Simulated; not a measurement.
## Charge state +1 of Cl_i (6-fold void) in YWClO4 (C2/m)

One charge state (+1) of a self-interstitial in YWClO4 (C2/m), run in a cell of 56 host atoms with 1 Cl put in.

Calculated with an electronic-structure code; plane-wave PAW DFT, PBEsol and r2SCAN; relaxation and single points of a defect supercell at fixed charge in a uniform background.

Most raw output is cut from this account.

## 1. The structure

The cell holds 57 atoms: 8 Y, 8 W, 9 Cl and 32 O. Its edges and angles: a = 9.953 Å, b = 10.405 Å, c = 12.530 Å, α = 50.4°, β = 75.5°, γ = 75.9°. It derives from YWClO4 (space group C2/m). Nearest the centre at fractional (0.383, 0.613, 0.876): Cl57 at 0.00 Å, O56 at 2.58 Å, Cl18 at 2.59 Å, Cl22 at 2.59 Å, O29 at 2.65 Å, O28 at 2.68 Å, O49 at 2.75 Å, W16 at 2.94 Å. The cell carries charge +1.

Coordinates:

```xyz
57
Lattice="-2.0590 7.2495 6.5019 8.1611 0.0000 6.4543 10.2201 7.2495 -0.0476" Properties=species:S:1:pos:R:3 pbc="T T T"
Y     7.1541    3.6247    2.4806
Y    12.2642    7.2495    2.4568
Y    10.2052    7.2495    8.9587
Y    15.3152   10.8742    8.9349
Y     1.0070    3.6247    3.9737
Y     6.1170    7.2495    3.9499
Y     4.0580    7.2495   10.4518
Y     9.1681   10.8742   10.4280
W     4.9354    3.6247    4.9435
W    10.0455    7.2495    4.9197
W     7.9865    7.2495   11.4216
W    13.0965   10.8742   11.3978
W     3.2257    3.6247    1.5107
W     8.3357    7.2495    1.4869
W     6.2767    7.2495    7.9888
W    11.3868   10.8742    7.9650
Cl    7.7050    3.6247    8.1773
Cl   12.8150    7.2495    8.1535
Cl    2.5949    7.2495    8.2011
Cl    7.7050   10.8742    8.1773
Cl    8.6172    3.6247    4.7313
Cl   13.7273    7.2495    4.7075
Cl    3.5072    7.2495    4.7551
Cl    8.6172   10.8742    4.7313
O     4.9336    3.6247    1.9818
O    10.0436    7.2495    1.9580
O     7.9847    7.2495    8.4599
O    13.0947   10.8742    8.4361
O     3.2275    3.6247    4.4725
O     8.3375    7.2495    4.4487
O     6.2785    7.2495   10.9506
O    11.3886   10.8742   10.9268
O     2.3377    2.2357    2.2216
O     7.4478    5.8605    2.1978
O     5.3888    5.8605    8.6997
O    10.4988    9.4852    8.6759
O     5.8234    5.0138    4.2326
O    10.9334    8.6385    4.2088
O     8.8744    8.6385   10.7107
O    13.9845   12.2633   10.6869
O     5.8234    2.2357    4.2326
O    10.9334    5.8605    4.2088
O     0.7133    5.8605    4.2564
O     5.8234    9.4852    4.2326
O    10.4988    5.0138    8.6759
O    15.6089    8.6385    8.6521
O     5.3888    8.6385    8.6997
O    10.4988   12.2633    8.6759
O     5.0524    3.6247    6.6967
O    10.1625    7.2495    6.6729
O    -0.0576    7.2495    6.7205
O     5.0524   10.8742    6.6967
O    11.2698    3.6247    6.2119
O    16.3798    7.2495    6.1881
O     6.1597    7.2495    6.2357
O    11.2698   10.8742    6.2119
Cl   13.1647    9.1285    6.4048
```

Screening for the image-charge correction: ε∞ = principal values (3.38, 3.65, 3.81), ε0 = principal values (8.78, 8.84, 9.64), computed on the host (DFPT, PBEsol).

The cell's shortest repeat is 10.0 Å.

## 2. Geometry, PBEsol

Each atom starts 0.05 Å or so off its site in a random direction. Forces are taken at one point at (¼, ¼, ¼). The cell holds 1 electron fewer than the neutral one, with a uniform background that keeps it neutral on the whole.

qp1.relax/input.yaml reads:

```yaml
crystal:
  lattice:
    - [-2.05898538, 7.24948739, 6.50188283]
    - [8.16109766, 0.0, 6.45428164]
    - [10.22008304, 7.24948739, -0.04760119]
  atoms:
    - { symbol: "Y", position: [0.05459901, 0.33261389, 0.44540099] }
    - { symbol: "Y", position: [0.05459901, 0.33261389, 0.94540099] }
    - { symbol: "Y", position: [0.55459901, 0.83261389, 0.44540099] }
    - { symbol: "Y", position: [0.55459901, 0.83261389, 0.94540099] }
    - { symbol: "Y", position: [0.44540099, 0.16738611, 0.05459901] }
    - { symbol: "Y", position: [0.44540099, 0.16738611, 0.55459901] }
    - { symbol: "Y", position: [0.94540099, 0.66738611, 0.05459901] }
    - { symbol: "Y", position: [0.94540099, 0.66738611, 0.55459901] }
    - { symbol: W, position: [0.31397809, 0.45100973, 0.18602191] }
    - { symbol: W, position: [0.31397809, 0.45100973, 0.68602191] }
    - { symbol: W, position: [0.81397809, 0.95100973, 0.18602191] }
    - { symbol: W, position: [0.81397809, 0.95100973, 0.68602191] }
    - { symbol: W, position: [0.18602191, 0.04899027, 0.31397809] }
    - { symbol: W, position: [0.18602191, 0.04899027, 0.81397809] }
    - { symbol: W, position: [0.68602191, 0.54899027, 0.31397809] }
    - { symbol: W, position: [0.68602191, 0.54899027, 0.81397809] }
[... 36 atom lines left out ...]
    - { symbol: O, position: [0.08389687, 0.88099701, 0.41610313] }
    - { symbol: O, position: [0.08389687, 0.88099701, 0.91610313] }
    - { symbol: O, position: [0.58389687, 0.38099701, 0.41610313] }
    - { symbol: O, position: [0.58389687, 0.38099701, 0.91610313] }
  supercell: [1, 1, 1]
  defects:
    - { interstitial: { symbol: Cl, position: [0.383192, 0.61277, 0.876004] } }
total_charge: 1
basis:
  ecutwfc: 420
  xc_grid: 2
hamiltonian:
  xc: pbesol
  pseudopotentials: { kind: paw, paw: { folder: soft_1 }, xc_functional: pbe }
kpoints:
  mp_grid: { grid: [1, 1, 1], shift: [0.25, 0.25, 0.25] }
scf:
  occupations: { method: fixed }
  max_iter: 80
output:
  forces: true
  charged_corrections:
    epsilon: [[3.76, 0.0, 0.07], [0.0, 3.38, 0.0], [0.07, 0.0, 3.7]]
    static_epsilon: [[9.63, 0.0, -0.08], [0.0, 8.78, 0.0], [-0.08, 0.0, 8.85]]
relax:
  f_tol: 0.02
  max_steps: 80
  random_displacement: { amplitude: 0.05, seed: 667 }
checkpoint:
  write: "../qp1.relax.run"
  compress: false
  write_wavefunctions: true
  write_every: 100000
```

Run with:

```bash
> dft run input.yaml --threads 4 --pin off --max-ram 7536MiB --backend cpu --events-out ev --progress --plain --runs-dir out
```

The job ended after 6 min (4 threads of Arm Neoverse V1, shared host; peak memory 1.9 GiB; 23 min of CPU time).

Relaxation path (22 of 27):

```tsv
step	energy less that of the first step (eV)	largest force component (eV/Å)
1	0.0000	3.7822
2	-1.4073	0.7987
3	-1.5144	0.3256
5	-1.9186	1.0402
6	-1.9976	2.1950
7	-2.2530	0.6638
8	-2.3906	0.3547
10	-2.4104	0.2846
11	-2.4418	0.1407
12	-2.4438	0.0857
13	-2.4478	0.0604
15	-2.4502	0.0184
16	-2.4508	0.0208
17	-2.4516	0.0233
18	-2.4529	0.0401
20	-2.4562	0.2133
21	-2.4637	0.3013
22	-2.4862	0.2767
23	-2.4912	0.2515
25	-2.5141	0.0741
26	-2.5159	0.0233
27	-2.5169	0.0177
```

The atoms that moved most (Å, from the sites as typed, ahead of the random displacement, the mean shift of all atoms taken out):

```tsv
atom	dx	dy	dz	length
Cl57	-0.106	-0.802	1.312	1.541
Cl18	0.246	-0.975	-0.426	1.092
Cl23	0.101	0.045	-0.355	0.372
O50	0.207	0.051	0.054	0.220
Y3	-0.198	0.039	-0.038	0.205
O25	-0.026	0.190	-0.063	0.202
O30	0.070	0.028	0.184	0.199
Y6	0.164	0.032	0.031	0.170
```

The largest force component ends at 0.0177 eV/Å, within the tolerance of 0.02 eV/Å. The energy fell by 2.52 eV, counted from the randomly displaced start.

Neighbours of Cl57 at the end:

```tsv
atom	distance (Å)
Cl18	2.052
O28	2.543
O46	2.892
O50	3.044
O36	3.067
W16	3.100
Y6	3.224
Cl22	3.280
O44	3.332
```

Among the atoms that came to bonding distance: Cl18–Cl57 2.05 Å (from 2.59).

## 3. Levels and charges at this geometry

The relaxed structure is kept and the sampling changed to a 2×2×2 shifted mesh. This run also reports how far each state near the gap is spread.

The sampling is now a 2×2×2 shifted mesh.

qp1.point/input.yaml reads:

```yaml
crystal:
  checkpoint: "../qp1.relax.run"
  host: checkpoint
total_charge: 1
basis:
  ecutwfc: 420
  xc_grid: 2
hamiltonian:
  xc: pbesol
  pseudopotentials: { kind: paw, paw: { folder: soft_1 }, xc_functional: pbe }
kpoints:
  mp_grid: { grid: [2, 2, 2], shift: [0.5, 0.5, 0.5] }
scf:
  occupations: { method: fermi_dirac, width: 0.01 }
  max_iter: 80
output:
  forces: true
  eigenvalues: true
  charged_corrections:
    epsilon: [[3.76, 0.0, 0.07], [0.0, 3.38, 0.0], [0.07, 0.0, 3.7]]
    static_epsilon: [[9.63, 0.0, -0.08], [0.0, 8.78, 0.0], [-0.08, 0.0, 8.85]]
    defect_position: [0.383192, 0.61277, 0.876004]
  eigenstates: { localisation: true }
  populations: true
  band_densities: [{ bands: [v1, v1] }, { bands: [c1, c1] }]
  write_density: true
  write_potential: true
  volumetric_format: npy
  elf: true
checkpoint:
  read: "../qp1.relax.run"
  write: "../qp1.point.run"
  compress: false
  write_wavefunctions: false
  write_every: 100000
```

Run time: 89 s. Hardware: 4 threads; peak memory 4.9 GiB.

Under PBEsol at a 2×2×2 shifted mesh the largest force component on this structure is 0.03 eV/Å.

From eigenstates.tsv, first k-point; energies on the run's zero. The participation number counts the atoms that a state is spread over, of 57; bands count from 0.

```tsv
spin	band	energy (eV)	occupation	participation	largest share on	share
both	221	4.932	2.00	6.2	Cl22	0.31
both	222	4.958	2.00	9.2	Cl21	0.19
both	223	4.992	2.00	9.5	Cl19	0.23
both	224	5.038	2.00	5.3	Cl19	0.33
both	225	5.121	2.00	7.1	Cl21	0.21
both	226	5.397	2.00	4.7	Cl21	0.23
both	227	7.466	0.00	3.3	Cl18	0.39
both	228	8.908	0.00	19.5	W15	0.13
both	229	8.944	0.00	21.5	W16	0.11
both	230	9.022	0.00	22.8	W10	0.11
both	231	9.144	0.00	18.7	W11	0.16
```

Under PBEsol at the first k-point of a 2×2×2 shifted mesh, the highest filled state is spread over 5 of 57 atoms, and the lowest empty one, 2.07 eV above it, is spread over 3 of 57 atoms.

Löwdin populations of the atoms near the centre, and their excess over far atoms of the same element, which can also hold differences between inequivalent host sites (the log counts sites from 0):

```tsv
atom	distance from the centre (Å)	electrons	excess
Cl57	1.54	6.897	-0.440
O28	2.58	6.583	0.024
Cl22	2.58	7.341	0.004
O56	2.66	6.530	-0.029
O49	2.74	6.548	-0.011
O29	2.74	6.579	0.020
W16	2.97	12.193	0.022
W9	3.08	12.170	0.000
```

Smooth density of the highest filled band in the ac plane at fractional y = 0.613, through the centre, with atoms of Y and Cl and O within 0.45 Å of it.

Ten steps, logarithmic in the rise over the least value, from '_' (0.00 Å⁻³) to '@' (0.19 Å⁻³), each cell a mean:
```
________________________________________________________
________________________________________________________
________________________________________________________
________________________________________________________
________________________________________________________
________________________________________________________
________________________________________________________
______________________________________..________________
______________________________________::..______..::::__
__________________________________________________....__
....____________________________________________......__
----::..______________________________________......__..
++**++--______________________________________________::
**%%%%**::==--..____________________________________..==
**%%@@##%%%%**==..__________________________________..--
==++++**@@@@%%++::____________________________________::
....__==####**==::______________________________________
______..--==--::..______________________________________
__________....__________________________________________
________________________________________________________
________________________________________________________
______________________......____________________________
________________________....____________________________
________________________________________________________
```
Columns run along a (10.0 Å), rows up along c (12.5 Å). Atoms in or near the plane, at fractional coordinates: Y at (0.95, 0.06), Y at (0.95, 0.56), Cl at (0.12, 0.38), Cl at (0.12, 0.88), O at (0.63, 0.37), O at (0.68, 0.13), O at (0.68, 0.63), O at (0.42, 0.08), O at (0.41, 0.59).

Smooth density of the lowest empty band in the ac plane at fractional y = 0.613, through the centre, with atoms of Y and Cl and O within 0.45 Å of it.

Values in units of 1e-2 Å⁻³, 13 rows by 16 columns, each cell a mean:
```
0.0 0.0 0.0 0.0 0.0 0.1 0.2 0.2 0.0 0.1 0.8 0.7 0.1 0.0 0.0 0.0
0.0 0.0 0.0 0.0 0.0 0.1 0.8 1.8 0.6 0.9 1.3 1.9 0.6 0.1 0.0 0.0
0.0 0.0 0.0 0.0 0.0 0.1 0.2 1.4 1.6 0.5 0.5 0.5 0.4 0.0 0.0 0.0
0.0 0.0 0.0 0.0 0.0 0.0 0.0 0.0 0.2 0.3 0.2 0.3 0.1 0.0 0.0 0.0
0.0 0.0 0.0 0.0 0.0 0.0 0.0 0.0 0.0 0.1 0.7 0.3 0.1 0.0 0.0 0.0
0.0 0.0 0.0 0.0 0.0 0.0 0.0 0.0 0.0 0.0 0.0 0.0 0.1 0.0 0.0 0.0
0.0 0.0 0.0 0.0 0.0 0.0 0.0 0.0 0.0 0.0 0.0 0.0 0.0 0.0 0.0 0.0
0.0 0.0 0.0 0.0 0.0 0.0 0.0 0.0 0.0 0.0 0.0 0.0 0.0 0.0 0.0 0.0
0.0 0.0 0.0 0.0 0.0 0.0 0.0 0.0 0.0 0.0 0.0 0.0 0.0 0.0 0.0 0.0
0.0 0.0 0.0 0.0 0.0 0.0 0.0 0.0 0.0 0.0 0.0 0.0 0.0 0.0 0.0 0.0
0.0 0.0 0.0 0.0 0.0 0.0 0.0 0.0 0.0 0.0 0.0 0.0 0.0 0.0 0.0 0.0
0.0 0.0 0.0 0.0 0.0 0.0 0.1 0.0 0.0 0.0 0.0 0.0 0.0 0.0 0.0 0.0
0.0 0.0 0.0 0.0 0.0 0.0 0.1 0.0 0.0 0.0 0.1 0.0 0.0 0.0 0.0 0.0
```
Columns run along a (10.0 Å), rows up along c (12.5 Å). Atoms in or near the plane, at fractional coordinates: Y at (0.95, 0.06), Y at (0.95, 0.56), Cl at (0.12, 0.38), Cl at (0.12, 0.88), O at (0.63, 0.37), O at (0.68, 0.13), O at (0.68, 0.63), O at (0.42, 0.08), O at (0.41, 0.59).

ELF in the ac plane at fractional y = 0.613, through the centre, with atoms of Y and Cl and O within 0.45 Å of it. It is the smooth field of the valence electrons, not physical close to the nuclei.

Values, 13 rows by 16 columns, each cell a mean:
```
0.55 0.76 0.74 0.49 0.09 0.02 0.07 0.06 0.20 0.61 0.62 0.26 0.02 0.02 0.03 0.13
0.78 0.68 0.61 0.85 0.33 0.09 0.29 0.11 0.25 0.65 0.68 0.51 0.12 0.03 0.02 0.21
0.29 0.60 0.70 0.65 0.21 0.08 0.41 0.34 0.08 0.18 0.52 0.54 0.20 0.21 0.13 0.04
0.08 0.26 0.23 0.10 0.04 0.14 0.17 0.10 0.05 0.27 0.50 0.50 0.22 0.19 0.16 0.04
0.26 0.70 0.76 0.41 0.15 0.59 0.72 0.66 0.19 0.37 0.77 0.76 0.57 0.13 0.50 0.54
0.67 0.21 0.43 0.31 0.11 0.46 0.68 0.76 0.43 0.05 0.31 0.45 0.24 0.14 0.72 0.83
0.34 0.39 0.33 0.13 0.02 0.08 0.23 0.22 0.11 0.29 0.30 0.09 0.02 0.03 0.11 0.29
0.78 0.73 0.74 0.77 0.31 0.02 0.00 0.03 0.41 0.79 0.77 0.62 0.12 0.01 0.02 0.24
0.66 0.76 0.72 0.85 0.48 0.03 0.00 0.01 0.15 0.39 0.53 0.46 0.15 0.07 0.03 0.13
0.08 0.27 0.38 0.33 0.10 0.01 0.01 0.01 0.03 0.16 0.47 0.56 0.21 0.23 0.17 0.04
0.11 0.48 0.44 0.18 0.08 0.30 0.39 0.22 0.06 0.47 0.70 0.62 0.36 0.11 0.17 0.15
0.50 0.43 0.67 0.38 0.17 0.65 0.66 0.74 0.35 0.19 0.64 0.72 0.44 0.16 0.77 0.82
0.52 0.12 0.14 0.10 0.07 0.39 0.68 0.71 0.34 0.04 0.06 0.08 0.04 0.06 0.38 0.66
```
Columns run along a (10.0 Å), rows up along c (12.5 Å). Atoms in or near the plane, at fractional coordinates: Y at (0.95, 0.06), Y at (0.95, 0.56), Cl at (0.12, 0.38), Cl at (0.12, 0.88), O at (0.63, 0.37), O at (0.68, 0.13), O at (0.68, 0.63), O at (0.42, 0.08), O at (0.41, 0.59).

(Part 1 of 2 ends here.)

[Logs are printed without paths, hosts, clocks, repeated set-up lines and the standing remarks that a program may print on its own settings, such as how far it seeks lower states.]

[Hosts, paths, dates, database ids (printed as entryN), source tags and the programs' standing remarks are cut or masked in the printed files.]

[A defect's name tells the site on which it was built; relaxed atoms can leave that site.]

[For some hosts the program warned that the k-mesh of the response run may be too coarse for force constants and the static dielectric constant; such warnings are not shown here.]
